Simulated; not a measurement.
# Optical spectrum of MgO (Periclase), level by level

Settings are changed, step by step, from a base run on MgO (Periclase). The cell comes from an older database entry, whose edges can differ from later determinations, mostly by under a per cent.

Calculated with an electronic-structure code; DFT, PBE, plane-wave PAW, default files, scalar-relativistic, independent-particle optical response without local fields.

The database entry behind the starting cell differs from later determinations by our own check (about 0.1 % long), so it need not match the best structure at ambient conditions.

### 1. The starting structure

The structure is cubic, space group Fm-3m (No. 225). The conventional cell has a = 4.217 Å, b = 4.217 Å, c = 4.217 Å, α = 90.00°, β = 90.00°, γ = 90.00°. Mg has 6 O at 2.11 Å nearest. Nearest to O lie 6 Mg at 2.11 Å. Farther neighbours and most contacts between anions are not listed.

Coordinates:

```cif
data_structure
_symmetry_space_group_name_H-M 'Fm-3m'
_symmetry_Int_Tables_number 225
_cell_length_a 4.2170
_cell_length_b 4.2170
_cell_length_c 4.2170
_cell_angle_alpha 90.000
_cell_angle_beta 90.000
_cell_angle_gamma 90.000
_cell_volume 74.99
loop_
_atom_site_label
_atom_site_type_symbol
_atom_site_symmetry_multiplicity
_atom_site_Wyckoff_symbol
_atom_site_fract_x
_atom_site_fract_y
_atom_site_fract_z
_atom_site_occupancy
Mg1 Mg 4 a 0.00000 0.00000 0.00000 1
O1 O 4 b 0.50000 0.00000 0.00000 1
```

### 2. Spectrum

The spectrum is a sum over vertical transitions between filled and empty bands at the fixed density, so many empty bands are needed.

Input file input.yaml:

```yaml
crystal:
  lattice:
    - [0.0, 2.1085, 2.1085]
    - [2.1085, 0.0, 2.1085]
    - [2.1085, 2.1085, 0.0]
  atoms:
    - { symbol: Mg, position: [0.0, 0.0, 0.0] }
    - { symbol: O, position: [0.5, 0.5, 0.5] }
kpoints:
  mp_grid: { grid: [9, 9, 9] }
scf:
  occupations: { method: fixed }
hamiltonian:
  xc: pbe
  pseudopotentials: { kind: paw }
output:
  optics:
    e_range: [0, 22]
    de: 0.05
    sigma: 0.2
    nscf_kmesh: { grid: [14, 14, 14] }
    bands: { spectra_wanted_up_to: 22 }
```

Started as:

```
dft run input.yaml --threads 4 --pin off --max-ram 8192MiB --backend cpu --events-out ev --progress --plain --runs-dir out
```

Numbers of over 12 decimals in the logs are rounded to 6 here.

Output:

```text
[...]
Crystal: 2 atoms, lattice volume = 18.748 Å³
Basis set: ecut = 420 eV, 339 PW (Γ)
Bands: 12, of which v1, the nominal top of the filled ones, is band 8 counted from 1 (7 counted from 0)
[...]
Space group: Fm-3m (ITA 225), of the structure as read, at distance tolerance 2.7e-5 Å
k-points: 35 of 729
[...]
preconditioner: auto → none  [insulator: Δε(μ)=4.708 eV  Ē_g=18.502 eV  n_scr=8 (ndim 8)  ℏωp=24.3 eV  f_vac=0.000  ε∞_Penn≈2.7]
[...]
SCF 1 converged in 7 iterations: F = -2494.132838 eV  dr2 = 1.79e-12
[...]
SCF converged after 7 iterations
Free energy (F): -2494.132838 eV
[...]
Fermi energy:    8.091387 eV
[...]
(head of the table of spectra)
# eps_inf(xx yy zz) = 3.262860 3.262860 3.262860
# eps_inf_bands = all
# eps_inf_summed_bands(xx yy zz) = 3.204430 3.204430 3.204430
# eps_inf_completed(xx yy zz) = 3.262860 3.262860 3.262860
# k_sum = mesh_cells
# eps2_relative_error = 0.0009
# eps_inf_relative_error = 0.0038
# f_sum_n_eff(xx yy zz) = 7.569654 7.569654 7.569654 of n_electrons = 16.000000
# f_sum_n_eff_momentum_only(xx yy zz) = 5.991776 5.991776 5.991776
# n_bands = 21
# n_bands_set_by = photon_energy
# valid_up_to_ev = 35.186117
# evaluated_top_ev = 116.700000
# all_electron_strengths = true
# band_completion = completed
# lanczos_steps = 6
# wanted_up_to_ev = 22.000000
# change_inside_cells = 0.0005 (estimated)
```

Elapsed: 2.5 s, on 4 threads of Intel Xeon Platinum 8488C (Sapphire Rapids), shared host; peak memory 0.59 GiB.

Numbers from this step:

- electronic dielectric constant ε∞, mean over x, y and z (by symmetry where fewer were run): 3.263
- absorption onset, first axis (α over 10⁴ cm⁻¹, or the direct gap if that lies higher): 4.709 eV
- main peak of Im epsilon, first axis: 11.06 eV
- least direct gap on the mesh: 4.709 eV
- bands summed: 21
- spectra valid up to: 35.19 eV
- program's estimate of the k-sum error in Im epsilon: 0.09 %
- electrons in the f-sum: 7.570

The Im ε, any direction by photon energy; read off at these points:

photon energy (eV), Im ε, any direction and a bar:
```
     4.00       0.00 
     4.50       0.02 
     5.00       0.50 ###
     5.50       0.79 ####
     6.00       0.96 #####
     6.50       1.10 ######
     7.00       1.25 ######
     7.50       1.45 ########
     8.00       1.81 #########
     8.50       3.10 ################
     8.75       3.60 ###################
     9.00       3.43 ##################
     9.50       3.04 ################
    10.00       2.79 ##############
    10.50       3.30 #################
    11.00       5.79 ##############################
    11.50       4.41 #######################
    12.00       3.26 #################
    12.50       2.89 ###############
    13.00       2.81 ###############
    13.50       1.92 ##########
    14.00       2.62 ##############
    14.50       2.48 #############
    15.00       3.61 ###################
    15.20       3.93 ####################
    15.50       3.41 ##################
    16.00       2.57 #############
    16.50       2.67 ##############
    17.00       2.26 ############
    17.50       2.26 ############
    18.00       2.72 ##############
    18.50       1.40 #######
    19.00       0.93 #####
    19.50       0.68 ####
    20.00       0.62 ###
    20.50       0.70 ####
    21.00       0.93 #####
    21.50       0.61 ###
    22.00       0.49 ###
```

The most distinct maxima of the Im ε, any direction lie at 8.75, 11.05 and 15.20 eV, the highest at 11.1 eV. 

### 3. Sum at the mesh points, 14×14×14

Without k·p interpolation the sum runs over the mesh points alone, as most programs do it; it is cheaper and noisier.

input.yaml: that of step 2 with these lines changed.

```diff
@@ -21,2 +21,3 @@
     nscf_kmesh: { grid: [14, 14, 14] }
+    kdotp_interpolation: "off"
     bands: { spectra_wanted_up_to: 22 }
```

Output:

```text
[...]
Crystal: 2 atoms, lattice volume = 18.748 Å³
Basis set: ecut = 420 eV, 339 PW (Γ)
Bands: 12, of which v1, the nominal top of the filled ones, is band 8 counted from 1 (7 counted from 0)
[...]
k-points: 35 of 729
[...]
SCF 1 converged in 7 iterations: F = -2494.132838 eV  dr2 = 1.79e-12
[...]
SCF converged after 7 iterations
Free energy (F): -2494.132838 eV
[...]
Fermi energy:    8.091387 eV
[...]
(head of the table of spectra)
# eps_inf(xx yy zz) = 3.262743 3.262743 3.262743
# eps_inf_bands = all
# eps_inf_summed_bands(xx yy zz) = 3.204313 3.204313 3.204313
# eps_inf_completed(xx yy zz) = 3.262743 3.262743 3.262743
# k_sum = mesh_points (output.optics.kdotp_interpolation: off)
# eps_inf_relative_error = 0.0045
# f_sum_n_eff(xx yy zz) = 7.567580 7.567580 7.567580 of n_electrons = 16.000000
# f_sum_n_eff_momentum_only(xx yy zz) = 5.991526 5.991526 5.991526
# n_bands = 21
# n_bands_set_by = photon_energy
# valid_up_to_ev = 35.829287
# evaluated_top_ev = 116.300000
# all_electron_strengths = true
# band_completion = completed
# lanczos_steps = 6
# wanted_up_to_ev = 22.000000
```

Run time: 1.8 s. Hardware: 4 threads; peak memory 0.36 GiB.

Numbers from this step:

```
spectra valid up to    : 35.83 eV
electrons in the f-sum : 7.568
```

The sum runs over mesh points 0.18 Å⁻¹ apart with no interpolation, so peaks are partly noise of the mesh and static values carry its error.

The Im ε has structure finer than the step of the table below, so its rows give means over 0.5 eV, whole bins alone (the curve runs from 0 to 22 eV). Peaks (eV: height): base run 8.75: 3.60, 11.05: 5.83, 15.20: 3.93; sum at the mesh points, 14×14×14 5.95: 1.43, 6.85: 1.70, 8.90: 4.18, 10.15: 3.69, 11.00: 6.74, 15.05: 3.86, 17.95: 3.03.

The runs together. The Im ε by photon energy; means over each step:

```
photon energy (eV)  base run  sum at the mesh points, 14×14×14
               4.0    7.9e-6                            5.4e-5
               4.5    0.0445                            0.0545
               5.0     0.472                             0.492
               5.5     0.781                             0.703
               6.0     0.955                              1.03
               6.5      1.10                              1.04
               7.0      1.25                              1.25
               7.5      1.45                              1.47
               8.0      1.84                              1.80
               8.5      3.03                              2.95
               9.0      3.42                              3.53
               9.5      3.04                              3.05
              10.0      2.80                              3.02
              10.5      3.47                              2.96
              11.0      5.56                              6.10
              11.5      4.48                              4.17
              12.0      3.29                              3.38
              12.5      2.91                              2.95
              13.0      2.72                              2.66
              13.5      2.04                              2.02
              14.0      2.54                              2.62
              14.5      2.57                              2.46
              15.0      3.55                              3.61
              15.5      3.39                              3.38
              16.0      2.61                              2.57
              16.5      2.64                              2.69
              17.0      2.31                              2.32
              17.5      2.30                              2.22
              18.0      2.54                              2.65
              18.5      1.45                              1.41
              19.0     0.928                             0.890
              19.5     0.692                             0.769
              20.0     0.622                             0.510
              20.5     0.729                             0.840
              21.0     0.889                             0.809
              21.5     0.611                             0.638
```

ε∞ stays at 3.26 and the least direct gap stays at 4.71 eV, in 69 % of the base run's time.

### 4. Norm-conserving files

The geometry of step 2 again, with the potentials and the cutoff changed.

Another family of potentials for the same physics.

This step: DFT, PBE, plane waves, norm-conserving files, scalar-relativistic, independent-particle optical response without local fields.

input.yaml: that of step 3 with these lines changed.

```diff
@@ -14,3 +14,3 @@
   xc: pbe
-  pseudopotentials: { kind: paw }
+  pseudopotentials: { kind: nc }
 output:
@@ -21,3 +21,2 @@
     nscf_kmesh: { grid: [14, 14, 14] }
-    kdotp_interpolation: "off"
     bands: { spectra_wanted_up_to: 22 }
```

The cutoff isn't typed and follows the default for these files.

Output:

```text
[...]
Crystal: 2 atoms, lattice volume = 18.748 Å³
Basis set: ecut = 1240 eV, 1837 PW (Γ)
Bands: 12, of which v1, the nominal top of the filled ones, is band 8 counted from 1 (7 counted from 0)
[...]
k-points: 35 of 729
[...]
SCF 1 converged in 7 iterations: F = -2083.387662 eV  dr2 = 1.58e-9
[...]
SCF converged after 7 iterations
Free energy (F): -2083.387662 eV
[...]
Fermi energy:    8.002813 eV
[...]
(head of the table of spectra)
# eps_inf(xx yy zz) = 3.262329 3.262329 3.262329
# eps_inf_bands = all
# eps_inf_summed_bands(xx yy zz) = 3.200757 3.200757 3.200757
# eps_inf_completed(xx yy zz) = 3.262329 3.262329 3.262329
# k_sum = mesh_cells
# eps2_relative_error = 0.0010
# eps_inf_relative_error = 0.0038
# f_sum_n_eff(xx yy zz) = 7.586505 7.586505 7.586505 of n_electrons = 16.000000
# f_sum_n_eff_momentum_only(xx yy zz) = 8.683462 8.683462 8.683462
# n_bands = 21
# n_bands_set_by = photon_energy
# valid_up_to_ev = 35.240283
# evaluated_top_ev = 116.750000
# band_completion = completed
# lanczos_steps = 11
# wanted_up_to_ev = 22.000000
# change_inside_cells = 0.0005 (estimated)
```

Run time: 4.1 s. Hardware: 4 threads; peak memory 0.69 GiB.

This step gave:

| Property | Result |
| --- | --- |
| electronic dielectric constant ε∞, mean over x, y and z (by symmetry where fewer were run) | 3.262 |
| absorption onset, first axis (α over 10⁴ cm⁻¹, or the direct gap if that lies higher) | 4.714 eV |
| least direct gap on the mesh | 4.714 eV |
| spectra valid up to | 35.24 eV |
| program's estimate of the k-sum error in Im epsilon | 0.1 % |
| electrons in the f-sum | 7.587 |

The runs together. Im ε against photon energy; read off at these points:

```
photon energy (eV)  base run  norm-conserving files
              4.00         0                      0
              4.50    0.0152                 0.0141
              5.00     0.495                  0.490
              5.50     0.785                  0.782
              6.00     0.956                  0.953
              6.50      1.10                   1.09
              7.00      1.25                   1.24
              7.50      1.45                   1.45
              8.00      1.81                   1.81
              8.50      3.10                   3.12
              8.75      3.60                   3.59
              9.00      3.43                   3.41
              9.50      3.04                   3.02
             10.00      2.79                   2.78
             10.50      3.30                   3.30
             11.00      5.79                   5.78
             11.50      4.41                   4.38
             12.00      3.26                   3.25
             12.50      2.89                   2.88
             13.00      2.81                   2.81
             13.50      1.92                   1.92
             14.00      2.62                   2.62
             14.50      2.48                   2.48
             15.00      3.61                   3.61
             15.20      3.93                   3.93
             15.50      3.41                   3.41
             16.00      2.57                   2.57
             16.50      2.67                   2.68
             17.00      2.26                   2.28
             17.50      2.26                   2.27
             18.00      2.72                   2.71
             18.50      1.40                   1.38
             19.00     0.932                  0.925
             19.50     0.684                  0.679
             20.00     0.618                  0.616
             20.50     0.702                  0.706
             21.00     0.928                  0.907
             21.50     0.607                  0.605
             22.00     0.494                  0.491
```

ε∞ stays at 3.26, the least direct gap stays at 4.71 eV, the onset stays at 4.71 eV and the main peak stays at 11.1 eV, at 1.6 times the base run's time.

### 5. The ladder

Times are for 4 threads of Intel Xeon Platinum 8488C (Sapphire Rapids), shared host. The runs compared:

```
no.                                                 run  least direct gap on the mesh (eV)  electronic dielectric constant ε∞, mean over x, y and z (by symmetry where fewer were run)   time  memory (GiB)
  1                                            spectrum                              4.709                                                                                       3.263  2.5 s          0.59
  2  sum at the mesh points, 14×14×14 (k not converged)                              4.709                                                                                       3.263  1.8 s          0.36
  3                               norm-conserving files                              4.714                                                                                       3.262  4.1 s          0.69
```

### 6. Results

```yaml
electronic_dielectric_constant_eps_infinity_mean_over_x_y_and_z_by_symmetry_where_fewer_were_run_independent_particles: 3.26
absorption_onset_first_axis_alpha_over_1e4_cm_minus1_or_the_direct_gap_if_that_lies_higher: 4.71 eV
main_peak_of_im_epsilon_first_axis: 11.1 eV
```

ε∞ changes by under 1 % in “norm-conserving files” and “sum at the mesh points, 14×14×14”. Lines 0.2 eV wide carry a tail of absorption under the direct gap, past the threshold already at 4.64 eV. Excitons and phonon-assisted transitions are missing, and so are local fields; PBE gaps are as a rule too small, which pulls the onset down and ε∞ up. In the base run ε includes the program's bounded estimate of what the bands above those summed add.

[Logs are printed without paths, hosts, clocks, repeated set-up lines and the standing remarks that a program may print on its own settings, such as how far it seeks lower states.]

[Hosts, paths, dates, database ids (printed as entryN), source tags and the programs' standing remarks are cut or masked in the printed files.]
